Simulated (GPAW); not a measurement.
## NbInO4 (P2/c): G0W0 on several meshes in GPAW

Wanted: mesh dependence and cost of G0W0 for NbInO4 (P2/c).

Method: LDA and many-body steps on it, plane waves, in GPAW 26.7.0.

Most raw output is cut from this account.

**1. Set-up**

The structure is monoclinic, space group P2/c (No. 13). Conventional cell: a = 4.835 Å, b = 5.771 Å, c = 5.144 Å, α = 90.00°, β = 91.13°, γ = 90.00°. Nb has 6 O at 1.88 to 2.15 Å nearest. Nearest to In lie 6 O at 2.10 to 2.23 Å. Nearest to O lie 1 Nb at 1.88 Å and 2 In at 2.15 to 2.23 Å. Nearest to O lie 2 Nb at 1.98 to 2.15 Å and 1 In at 2.10 Å. Farther neighbours and most contacts between anions are not listed.

Structure file:

```xyz
12
Lattice="4.8355 0.0000 0.0000 0.0000 5.7709 0.0000 -0.1014 0.0000 5.1430" Properties=species:S:1:pos:R:3 pbc="T T T"
Nb   -0.0254    1.0266    1.2857
Nb   -0.0761    4.7443    3.8572
In    2.3924    3.9386    1.2857
In    2.3417    1.8323    3.8572
O     1.1658    3.5664    4.6338
O     3.5175    3.5664    3.0807
O     3.5682    2.2045    0.5092
O     1.2166    2.2045    2.0623
O     1.0049    5.1823    2.2526
O     3.7799    5.1823    0.3189
O     3.7292    0.5886    2.8904
O     0.9541    0.5886    4.8241
```

The cell and positions come from the Crystallography Open Database and are kept as given unless a step says otherwise.

**2. Empty states on the mesh, 4×2×4 mesh, 335 bands**

This step: GPAW 26.7.0; DFT, LDA, plane waves, PAW.

The sums over transitions need many empty states on a uniform mesh; this step solves for them.

File run.py:

```python
import json
import numpy as np
from gpaw.mpi import world
from gpaw import GPAW

calc = GPAW('gs.gpw').fixed_density(kpts={'size': (4, 2, 4), 'gamma': True},
    nbands=390,
    convergence={'bands': 335},
    txt='nscf.txt')
calc.write('full.gpw', mode='all')
res = {}
kpts = calc.get_ibz_k_points()
res['kpts'] = kpts
res['eigenvalues'] = [calc.get_eigenvalues(kpt=k) for k in range(len(kpts))]
res['n_electrons'] = calc.get_number_of_electrons()

if world.rank == 0:
    with open('result.json', 'w') as f:
        json.dump(res, f, default=lambda x: x.tolist())
```

Run with:

```sh
$ mpirun -n 4 gpaw python run.py
```

Run time: 3.3 min. Hardware: 4 MPI ranks of AMD EPYC 9R45, shared host; peak memory 2.1 GiB.

This step gave:

| Item | Value |
| --- | --- |
| gap | 3.239 eV |
| k of the valence top | 0.25, 0, -0.25 |
| k of the conduction bottom | 0.25, 0, 0.5 |
| least direct gap | 3.351 eV |
| k points computed | 20 |
| lowest point of the top converged band, above the valence top | 82.6984 eV |

On this mesh the gap is 3.239 eV.

**3. 4×2×4**

Now the one-shot GW correction: screening in the RPA, then the self-energy of the levels asked for.

This step: G0W0 on LDA, plane waves, PAW.

File run.py:

```python
import json
import numpy as np
from gpaw.mpi import world
from gpaw.response.g0w0 import G0W0

gw = G0W0('full.gpw',
    filename='gw',
    kpts=[0, 3, 6, 9],
    bands=(48, 52),
    ecut=60,
    nbands=151,
    integrate_gamma='WS',
    ppa=True)
gw.calculate()
res = {mode: {k: v for k, v in r.items() if k != 'sigma_eskwn'}
       for mode, r in gw.all_results.items()}

if world.rank == 0:
    with open('result.json', 'w') as f:
        json.dump(res, f, default=lambda x: x.tolist())
```

Run with:

```sh
$ mpirun -n 4 gpaw python run.py
```

Elapsed: 2.7 min, on 4 MPI ranks; peak memory 3.1 GiB.

Numbers from this step:

```yaml
g0w0_gap_on_the_mesh: 5.206 eV
least_direct_g0w0_gap_on_the_computed_points: 5.394 eV
z_at_the_valence_top: 0.7755
z_at_the_conduction_bottom: 0.8216
starting_gap_on_the_mesh: 3.239 eV
k_of_the_valence_top: 0.25, 0, -0.25
k_of_the_conduction_bottom: 0.25, 0, 0.5
```

The gap on the mesh goes from 3.24 eV to 5.21 eV, a correction of +1.97 eV.

**4. Empty states on the mesh, 2×2×2 mesh, 161 bands**

This step: DFT, LDA, plane waves, PAW.

File run.py:

```python
import json
import numpy as np
from gpaw.mpi import world
from gpaw import GPAW

calc = GPAW('gs.gpw').fixed_density(kpts={'size': (2, 2, 2), 'gamma': True},
    nbands=187,
    convergence={'bands': 161},
    txt='nscf.txt')
calc.write('full.gpw', mode='all')
res = {}
kpts = calc.get_ibz_k_points()
res['kpts'] = kpts
res['eigenvalues'] = [calc.get_eigenvalues(kpt=k) for k in range(len(kpts))]
res['n_electrons'] = calc.get_number_of_electrons()

if world.rank == 0:
    with open('result.json', 'w') as f:
        json.dump(res, f, default=lambda x: x.tolist())
```

Run with:

```sh
$ mpirun -n 4 gpaw python run.py
```

It took 26 s on 4 MPI ranks; peak memory 1.4 GiB; 1.7 min of CPU time.

Numbers from this step:

* gap: 3.316 eV
* k of the valence top: 0.5, 0, 0
* k of the conduction bottom: 0, 0.5, 0
* least direct gap: 3.351 eV
* k points computed: 8
* lowest point of the top converged band, above the valence top: 43.14 eV

On this mesh the gap is 3.316 eV.

**5. 2×2×2**

This step: G0W0 on LDA, plane waves, PAW.

File run.py:

```python
import json
import numpy as np
from gpaw.mpi import world
from gpaw.response.g0w0 import G0W0

gw = G0W0('full.gpw',
    filename='gw',
    kpts=[0, 2, 4],
    bands=(48, 52),
    ecut=60,
    nbands=151,
    integrate_gamma='WS',
    ppa=True)
gw.calculate()
res = {mode: {k: v for k, v in r.items() if k != 'sigma_eskwn'}
       for mode, r in gw.all_results.items()}

if world.rank == 0:
    with open('result.json', 'w') as f:
        json.dump(res, f, default=lambda x: x.tolist())
```

Run with:

```sh
$ mpirun -n 4 gpaw python run.py
```

Elapsed: 25 s, on 4 MPI ranks; peak memory 1.8 GiB.

Numbers from this step:

```
G0W0 gap on the points computed              : 5.423 eV
least direct G0W0 gap on the computed points : 5.423 eV
Z at the valence top                         : 0.7776
Z at the conduction bottom                   : 0.8189
starting gap on the mesh                     : 3.316 eV
k of the valence top                         : 0, 0.5, 0
k of the conduction bottom                   : 0, 0.5, 0
```

Against G0W0 in GPAW (4×2×4 mesh, 151 bands, screening to 60 eV, Godby-Needs plasmon pole), the gap moves by +0.217 eV.

**6. Side by side**

Times are wall times on 4 MPI ranks of AMD EPYC 9R45, shared host, good to a factor of about two.

```tsv
run	mesh	bands	screening cutoff (eV)	DFT gap (eV)	gap on the mesh (eV)	direct (eV)	time
4×2×4	4×2×4	151	60	3.239	5.206	5.394	2.7 min
2×2×2	2×2×2	151	60	3.316	5.423	5.423	25 s
```

**7. Outcome**

| Item | Value |
| --- | --- |
| 4×2×4 | 5.206 eV |
| 2×2×2 | 5.423 eV |
| known limits | not at the basis limit; no spin-orbit coupling; coarse k mesh |

2×2×2: +0.217 eV against 4×2×4, +0.078 eV of it in the start. Bands and cutoff are finite, so the gap is not at the basis limit. The miss can reach some tenths of an eV and take either sign; the mesh is an error of its own. These stock PAW sets were not made for GW. The 4×2×4 mesh is coarse for this cell, which bears on the long-range parts of exchange and screening. The many-body steps are scalar-relativistic: spin-orbit coupling is not in them.

[Paths, hosts, dates, memory and timing lines, banners, echoed tables and standing remarks are left out of the program output.]

[Logs are printed without paths, hosts, clocks, repeated set-up lines and the standing remarks that a program may print on its own settings, such as how far it seeks lower states.]

[Runs of the session that timed out or met a known fault of the program may be left out.]

[Hosts, paths, dates, database ids (printed as entryN), source tags and the programs' standing remarks are cut or masked in the printed files.]
